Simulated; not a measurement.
# AlRh with Si on a Al site: spectral function in the small cell's zone, part 3 of 3

Aim: the bands of AlRh with Si on a Al site unfolded onto the small cell's zone, to see what the defect does to them.

DFT, r2SCAN, plane-wave PAW, default files, scalar-relativistic.

So far. Step 2 (The host crystal): The DOS rests on a finite mesh, so a small value at the Fermi level is uncertain. At the Fermi level the DOS is 0.41 states/eV a cell, and on the broadened curves Rh 4d holds 63 % of the total there.

## Step 4: Unfolding onto the small cell (continued)

Sums over each group's atoms; a table of it gives point samples, which can step over narrow peaks. DOS of the group against E, zero at the Fermi level; 7 of 10 lines; values in states/eV:

| E (eV) | Rh1: Rh 4d | Al10: Al 3p | Al9: Al 3p | Rh1: Rh 5s | Si13: Si 3p | Al9: Al 3s | Al12: Al 3p |
| --- | --- | --- | --- | --- | --- | --- | --- |
| -12.5 | 0 | 0 | 0 | 8.7e-5 | 0 | 1.9e-5 | 0 |
| -12.0 | 0.00709 | 0.00796 | 0.0115 | 0.217 | 0.00133 | 0.0506 | 0.00221 |
| -11.5 | 0.0543 | 0.0901 | 0.146 | 0.671 | 0.0106 | 0.179 | 0.0247 |
| -11.0 | 0.147 | 0.119 | 0.358 | 0.489 | 0.00926 | 0.137 | 0.0192 |
| -10.5 | 0.00549 | 0.00832 | 0.0248 | 0.0509 | 0.00594 | 0.0115 | 5.8e-4 |
| -10.0 | 0.0892 | 0.146 | 0.254 | 0.533 | 0.0746 | 0.135 | 0.0259 |
| -9.5 | 0.186 | 0.127 | 0.210 | 0.330 | 0.0541 | 0.0916 | 0.0430 |
| -9.0 | 0.342 | 0.300 | 0.309 | 0.563 | 0.179 | 0.394 | 0.197 |
| -8.5 | 0.529 | 0.507 | 0.333 | 0.513 | 0.191 | 0.462 | 0.154 |
| -8.0 | 1.38 | 0.785 | 0.335 | 0.462 | 0.262 | 0.883 | 0.129 |
| -7.5 | 4.14 | 0.559 | 0.630 | 0.277 | 0.306 | 0.934 | 0.293 |
| -7.0 | 2.55 | 0.353 | 0.436 | 0.113 | 0.329 | 0.238 | 0.132 |
| -6.5 | 2.78 | 0.368 | 0.796 | 0.226 | 0.829 | 0.340 | 0.0759 |
| -6.0 | 4.28 | 0.768 | 0.847 | 0.269 | 0.584 | 0.143 | 0.164 |
| -5.5 | 10.3 | 2.00 | 1.41 | 0.615 | 0.543 | 0.269 | 0.731 |
| -5.0 | 13.1 | 1.13 | 1.09 | 0.239 | 0.305 | 0.0699 | 0.393 |
| -4.5 | 11.1 | 0.769 | 0.597 | 0.0163 | 0.147 | 0.0105 | 0.298 |
| -4.0 | 9.97 | 0.662 | 0.601 | 0.208 | 0.254 | 0.0155 | 0.248 |
| -3.5 | 16.5 | 0.859 | 0.914 | 0.158 | 0.303 | 0.0727 | 0.347 |
| -3.0 | 21.5 | 0.758 | 0.749 | 0.426 | 0.177 | 0.0599 | 0.207 |
| -2.5 | 19.3 | 0.789 | 0.863 | 0.259 | 0.229 | 0.0511 | 0.273 |
| -2.0 | 9.61 | 0.459 | 0.472 | 0.167 | 0.147 | 0.0393 | 0.156 |
| -1.5 | 2.53 | 0.322 | 0.331 | 0.0769 | 0.126 | 0.0311 | 0.116 |
| -1.0 | 1.68 | 0.290 | 0.274 | 0.146 | 0.102 | 0.0132 | 0.110 |
| -0.5 | 1.90 | 0.174 | 0.162 | 0.0365 | 0.0708 | 0.0130 | 0.0711 |
| 0.0 | 5.29 | 0.718 | 0.701 | 0.258 | 0.332 | 0.0281 | 0.263 |
| 0.5 | 3.66 | 0.795 | 0.698 | 0.337 | 0.296 | 0.106 | 0.293 |
| 1.0 | 2.26 | 0.887 | 0.772 | 0.199 | 0.316 | 0.135 | 0.289 |
| 1.5 | 1.20 | 0.633 | 0.526 | 0.0897 | 0.227 | 0.244 | 0.239 |
| 2.0 | 1.00 | 0.723 | 0.664 | 0.0576 | 0.253 | 0.261 | 0.154 |
| 2.5 | 0.671 | 0.505 | 0.546 | 0.0605 | 0.0719 | 0.371 | 0.106 |
| 3.0 | 0.705 | 0.629 | 0.815 | 0.194 | 0.246 | 0.553 | 0.169 |
| 3.5 | 0.352 | 0.115 | 0.0750 | 0.765 | 0.0321 | 0.0490 | 0.0458 |
| 4.0 | 1.43 | 0.571 | 0.646 | 2.24 | 0.374 | 0.998 | 0.243 |
| 4.5 | 0.916 | 0.677 | 0.953 | 0.736 | 0.306 | 0.715 | 0.254 |

This run's widths, added to any smearing of the DOS itself: Gaussian 0.15 eV, Lorentzian 0.2 eV plus 0.03 an eV of depth. Intensity against binding energy, zero at the Fermi level; values in % of the maximum within 13 eV:

| binding energy (eV) | 21.2 eV | 100 eV | 400 eV | 1486.7 eV | 5414.7 eV |
| --- | --- | --- | --- | --- | --- |
| -1 | 1.06 | 1.32 | 1.07 | 1.07 | 1.10 |
| 0 | 8.69 | 12.2 | 8.81 | 8.75 | 8.91 |
| 1 | 12.4 | 17.1 | 12.6 | 12.6 | 13.0 |
| 2 | 49.9 | 52.7 | 50.0 | 50.0 | 50.1 |
| 3 | 99.2 | 99.8 | 99.3 | 99.3 | 99.4 |
| 4 | 57.8 | 64.4 | 58.0 | 57.8 | 57.8 |
| 5 | 59.6 | 73.2 | 60.1 | 59.8 | 60.3 |
| 6 | 26.2 | 46.8 | 27.1 | 26.9 | 28.4 |
| 7 | 15.0 | 34.2 | 16.0 | 16.1 | 18.3 |
| 8 | 9.73 | 33.4 | 11.1 | 11.4 | 15.3 |
| 9 | 3.35 | 20.2 | 4.41 | 4.74 | 8.25 |
| 10 | 1.45 | 12.0 | 2.18 | 2.48 | 5.21 |
| 11 | 0.978 | 11.5 | 1.91 | 2.27 | 5.14 |
| 12 | - | 4.18 | 0.797 | 0.966 | 2.26 |
| 13 | - | 1.04 | 0.343 | 0.368 | 0.576 |

Maxima picked by a test of local sharpness, so broad peaks and shoulders can be missing; peaks within 0.45 eV of a curve's cut are left out. Valence peaks, by row:

| photon energy (eV) | binding energy (eV) | height (% of the maximum within 13 eV) | main shell | its share (%) |
| --- | --- | --- | --- | --- |
| 21.2 | 7.35 | 17.7 | Rh 4d | 95.91 |
| 21.2 | 5.05 | 59.96 | Rh 4d | 99.19 |
| 21.2 | 2.85 | 100 | Rh 4d | 99.66 |
| 21.2 | 0.2 | 12.74 | Rh 4d | 98.76 |
| 100 | 11.15 | 11.95 | Si 3s | 47.44 |
| 100 | 7.45 | 44.41 | Al 3s | 37.11 |
| 100 | 5.2 | 75.83 | Rh 4d | 64.17 |
| 100 | 2.95 | 100 | Rh 4d | 83.52 |
| 100 | 0.2 | 18.15 | Rh 4d | 58.24 |
| 400 | 7.35 | 19.24 | Rh 4d | 87.72 |
| 400 | 5.1 | 60.52 | Rh 4d | 97.58 |
| 400 | 2.9 | 100 | Rh 4d | 99.04 |
| 400 | 0.2 | 12.93 | Rh 4d | 96.69 |
| 1487 | 7.35 | 19.53 | Rh 4d | 86.52 |
| 1487 | 5.1 | 60.28 | Rh 4d | 98.1 |
| 1487 | 2.9 | 100 | Rh 4d | 99.17 |
| 1487 | 0.2 | 12.84 | Rh 4d | 97.5 |
| 5415 | 11.15 | 5.453 | Rh 5s | 36.78 |
| 5415 | 7.45 | 23.22 | Rh 4d | 70.96 |
| 5415 | 5.1 | 61.06 | Rh 4d | 95.3 |
| 5415 | 2.9 | 100 | Rh 4d | 97.59 |
| 5415 | 0.2 | 13.17 | Rh 4d | 93.57 |

Shapes are the site's partial DOS without matrix elements, which overweights lines from ligand s bands. Table of intensity by emission energy less the core level's binding energy, zero at the Fermi level; read off at these points; values in % of the unpolarised maximum:

| emission energy less the core level's binding energy (eV) | Rh L-beta2 | Al K-beta | Al L2,3 | Si K-beta | Si L2,3 |
| --- | --- | --- | --- | --- | --- |
| -13.50 | 2.75 | 1.32 | 0.523 | 1.13 | 1.73 |
| -13.00 | 3.12 | 1.74 | 0.769 | 1.38 | 2.96 |
| -12.50 | 3.59 | 2.58 | 1.56 | 1.77 | 7.01 |
| -12.00 | 4.17 | 4.75 | 5.05 | 2.48 | 26.2 |
| -11.50 | 4.90 | 9.14 | 9.93 | 3.60 | 73.7 |
| -11.00 | 5.80 | 12.0 | 8.80 | 4.95 | 95.6 |
| -10.50 | 6.96 | 11.7 | 9.04 | 7.86 | 38.5 |
| -10.00 | 8.52 | 16.5 | 23.1 | 13.8 | 33.4 |
| -9.50 | 10.7 | 22.2 | 30.6 | 20.4 | 43.6 |
| -9.00 | 13.6 | 28.8 | 40.9 | 28.6 | 37.2 |
| -8.50 | 17.6 | 36.2 | 51.9 | 36.1 | 28.2 |
| -8.00 | 22.6 | 44.0 | 75.1 | 45.1 | 16.3 |
| -7.50 | 28.2 | 47.9 | 99.6 | 55.3 | 8.33 |
| -7.00 | 34.3 | 44.7 | 57.2 | 70.1 | 4.43 |
| -6.50 | 42.1 | 51.9 | 30.2 | 93.8 | 7.69 |
| -6.18 | 48.5 | 65.6 | 25.0 | 100.0 | 7.22 |
| -6.00 | 52.5 | 75.6 | 22.7 | 98.8 | 6.79 |
| -5.50 | 64.2 | 99.2 | 24.8 | 82.5 | 6.20 |
| -5.38 | 66.9 | 99.8 | 23.1 | 76.1 | 5.67 |
| -5.00 | 74.7 | 89.9 | 12.3 | 57.9 | 3.24 |
| -4.50 | 83.3 | 74.1 | 3.83 | 48.6 | 1.41 |
| -4.00 | 91.4 | 66.6 | 3.77 | 50.5 | 1.77 |
| -3.50 | 98.4 | 67.5 | 6.60 | 48.5 | 3.47 |
| -3.18 | 100.0 | 66.5 | 7.12 | 43.7 | 3.41 |
| -3.00 | 99.3 | 64.7 | 7.24 | 40.3 | 3.47 |
| -2.50 | 90.5 | 58.6 | 6.32 | 34.1 | 3.55 |
| -2.00 | 73.8 | 43.7 | 4.43 | 27.9 | 2.76 |
| -1.50 | 55.7 | 32.1 | 3.36 | 23.5 | 2.23 |
| -1.00 | 41.3 | 24.7 | 2.30 | 19.6 | 1.43 |
| -0.50 | 31.0 | 20.1 | 2.01 | 19.4 | 1.15 |
| 0.00 | 23.3 | 15.9 | 0.870 | 16.6 | 0.606 |
| 0.50 | 17.3 | 5.49 | 0.186 | 5.76 | 0.139 |
| 1.00 | 13.0 | 2.74 | 0.145 | 2.73 | 0.107 |

Shapes are the site's partial DOS without matrix elements, which overweights lines from ligand s bands. Emission peaks, by row:

| line | energy (eV) | height (%) |
| --- | --- | --- |
| Rh L-beta2 | -3.2 | 100 |
| Al K-beta | -11 | 12.02 |
| Al K-beta | -7.55 | 47.98 |
| Al K-beta | -5.4 | 100 |
| Al K-beta | -3.4 | 67.71 |
| Al L2,3 | -11.35 | 10.45 |
| Al L2,3 | -7.5 | 100 |
| Al L2,3 | -5.6 | 25.37 |
| Si K-beta | -6.2 | 100 |
| Si K-beta | -4.05 | 50.59 |
| Si K-beta | -0.3 | 20.62 |
| Si L2,3 | -11.1 | 100 |
| Si L2,3 | -9.6 | 44.76 |
| Si L2,3 | -8.85 | 37.77 |
| Si L2,3 | -6.4 | 7.954 |

Broadened DOS, unweighted empty DOS against E, zero at the Fermi level; read off at these points:

E (eV), broadened DOS, unweighted empty DOS (states/eV/cell) and a bar:
```
    -0.93       0.00 
    -0.82       0.00 
    -0.62       0.02 
    -0.53       0.07 
    -0.33       0.64 ##
    -0.23       1.49 #####
    -0.12       2.91 ##########
    -0.03       4.81 ################
     0.07       6.76 #######################
     0.17       8.22 ###########################
     0.28       8.83 #############################
     0.47       7.94 ##########################
     0.57       7.17 ########################
     0.78       6.11 ####################
     0.88       5.79 ###################
     0.97       5.50 ##################
     1.18       4.81 ################
     1.27       4.46 ###############
     1.38       4.19 ##############
     1.57       3.86 #############
     1.68       3.77 #############
     1.88       3.69 ############
     1.98       3.67 ############
     2.08       3.60 ############
     2.27       3.28 ###########
     2.38       3.08 ##########
     2.48       2.91 ##########
     2.67       2.93 ##########
     2.77       3.23 ###########
     2.98       3.89 #############
     3.08       3.89 #############
     3.17       3.64 ############
     3.38       3.10 ##########
     3.48       3.26 ###########
     3.58       3.91 #############
     3.77       6.31 #####################
     3.88       7.57 #########################
     4.08       8.99 ##############################
     4.17       9.00 ##############################
```

The spectra weight each projected shell by its atomic cross section (Dirac–Hartree–Slater) and angular factor, for unpolarised light with the analyser at 54.7° from the beam. Broadening, on top of any smearing of the DOS itself: a Gaussian of 0.15 eV and a Lorentzian of 0.2 eV plus 0.03 times the binding energy (full widths), Fermi edge at 77 K. Curves are cut 10 eV under the photon energy, above any shell that the free atom's threshold puts out of reach, or at the lower edge of the window: 11.2 eV at 21.2 eV, 13.8 eV at 100 eV, 13.8 eV at 400 eV, 13.8 eV at 1486.7 eV and 13.8 eV at 5414.7 eV. A star in tables and legends marks shells that hold the states left over by the projection (1.1 % of the filled ones), a stand-in for orbitals that the files don't project on. Dipole terms alone, which is rough above 3 keV; no background, satellites or final-state effects.

How the area divides among the shells (%):

| shell | 21.2 eV | 100 eV | 400 eV | 1486.7 eV | 5414.7 eV |
| --- | --- | --- | --- | --- | --- |
| Rh 5s | 0.0 | 1.9 | 0.4 | 0.9 | 4.4 |
| Rh 4d | 98.8 | 59.1 | 96.1 | 96.0 | 89.6 |
| Al 3s | 0.4 | 9.8 | 1.3 | 1.7 | 3.9 |
| Al 3p | 0.5 | 19.8 | 1.3 | 0.5 | 0.4 |
| Si 3s | 0.0 | 2.8 | 0.4 | 0.5 | 1.3 |
| Si 3p | 0.2 | 6.5 | 0.5 | 0.2 | 0.2 |

Cross sections used, in Mb an electron:

| shell | 21.2 eV | 100 eV | 400 eV | 1486.7 eV | 5414.7 eV |
| --- | --- | --- | --- | --- | --- |
| Rh 5s | 0.015 | 0.015 | 0.0023 | 2.5e-4 | 2.2e-5 |
| Rh 4d | 3.0 | 0.025 | 0.031 | 0.0015 | 2.4e-5 |
| Al 3s | 0.15 | 0.053 | 0.0054 | 3.5e-4 | 1.3e-5 |
| Al 3p | 0.070 | 0.040 | 0.0019 | 4.0e-5 | 4.4e-7 |
| Si 3s | 0.13 | 0.076 | 0.0078 | 5.3e-4 | 2.1e-5 |
| Si 3p | 0.15 | 0.070 | 0.0038 | 8.8e-5 | 1.1e-6 |

States with weight above 0.08 nearest the zero at Γ of the zone, within the window kept, -8.6 to 2.3 eV (levels that the program groups as degenerate share a row):

| E (eV) | weight, total |
| --- | --- |
| -5.37 | 1.98 |
| -2.01 | 2.95 |

States with weight above 0.08 nearest the zero at X of the zone, within the window kept, -8.6 to 2.3 eV (levels that the program groups as degenerate share a row):

| E (eV) | weight, total |
| --- | --- |
| -7.81 | 0.97 |
| -7.37 | 0.17 |
| -7.12 | 0.66 |
| -4.60 | 0.99 |
| -3.76 | 0.82 |
| -3.58 | 0.98 |
| -3.32 | 0.17 |
| -1.79 | 0.33 |
| -1.79 | 0.66 |
| 0.14 | 0.98 |

States with weight above 0.08 nearest the zero at M of the zone, within the window kept, -8.6 to 2.3 eV (levels that the program groups as degenerate share a row):

| E (eV) | weight, total |
| --- | --- |
| -7.72 | 0.66 |
| -7.37 | 0.16 |
| -4.86 | 0.99 |
| -3.76 | 0.16 |
| -3.32 | 0.82 |
| -3.24 | 0.98 |
| -3.21 | 0.99 |
| -2.89 | 0.99 |
| -0.69 | 0.98 |

States with weight above 0.08 nearest the zero at R of the zone, within the window kept, -8.6 to 2.3 eV (levels that the program groups as degenerate share a row):

| E (eV) | weight, total |
| --- | --- |
| -6.58 | 2.87 |
| -0.60 | 1.96 |
| 1.30 | 0.88 |

The largest force component on a free atom is 0.000 eV/Å, so the atoms are at rest for these settings too. At the Fermi level the DOS is 6.54 states/eV a cell, and on the broadened curves Rh 4d holds 68 % of the total there.

## Step 5: Results

* least gap of the main run, on its meshes and path: under 0.05 eV or none
* weight of the stored levels near the edges (6 eV each way at most) held by levels of under half a state: 22 %, in 6.4 levels a point
* strongest listed peak within 13 eV of the zero, at 1486.7 eV: 2.9 eV binding, mostly Rh 4d
* strongest listed peak within 13 eV of the zero, at 21.2 eV: 2.9 eV binding, mostly Rh 4d
* Rh 4d centre of the filled part: -3.86 eV (8.5 states an atom)

In words: In AlRh with Si on a Al site, 71 % of the unfolded weight of the stored levels near the edges (6 eV each way at most) lies in levels of weight 0.8 or more, which follow one band of the small cell, and 22 % in levels under 0.5; close or degenerate levels can share a band's weight without a visible splitting, and the cell has no clear gap on its mesh. At 21.2 eV the valence spectrum has its highest listed peaks within 10.8 eV at 2.9 eV (Rh 4d) and 5.0 eV (Rh 4d). At 1486.7 eV the valence spectrum has its highest listed peaks within 13 eV at 2.9 eV (Rh 4d) and 5.1 eV (Rh 4d). The shell named is the one with most of the intensity, cross sections included, not always the one with most states there. The structure comes from a computed Materials Project entry, not from a measurement. Point labels of the unfolded spectra are those of the small cell's ideal zone; band tables of other cells use their own zones, and a strained cell shifts the points a little. One cell of 16 atoms and one direction of each star were sampled; over many such cells the split levels would merge into broadened bands.

Wall times of the underlying runs (r2SCAN, cutoff 500 eV), all on 4 threads of AMD EPYC 7B13 (Zen 3), shared host:

| run | formula | atoms | k-mesh | dense mesh | wall time |
| --- | --- | --- | --- | --- | --- |
| SCF, bands and DOS | AlRh | 2 | 14×14×14 | 18×18×18 | 3.9 s |
| relaxation of atoms | Al7SiRh8 | 16 | 6×6×6 | – | 23 s |
| SCF, states at listed k-points and DOS | Al7SiRh8 | 16 | 6×6×6 | – | 25 s |

[Logs are printed without paths, hosts, clocks, repeated set-up lines and the standing remarks that a program may print on its own settings, such as how far it seeks lower states.]

[Hosts, paths, dates, database ids (printed as entryN), source tags and the programs' standing remarks are cut or masked in the printed files.]

[Maps of the electrostatic potential energy from the program leave out the sawtooth potential of an applied field or a dipole correction, so their vacuum need not be flat; work functions include it.]
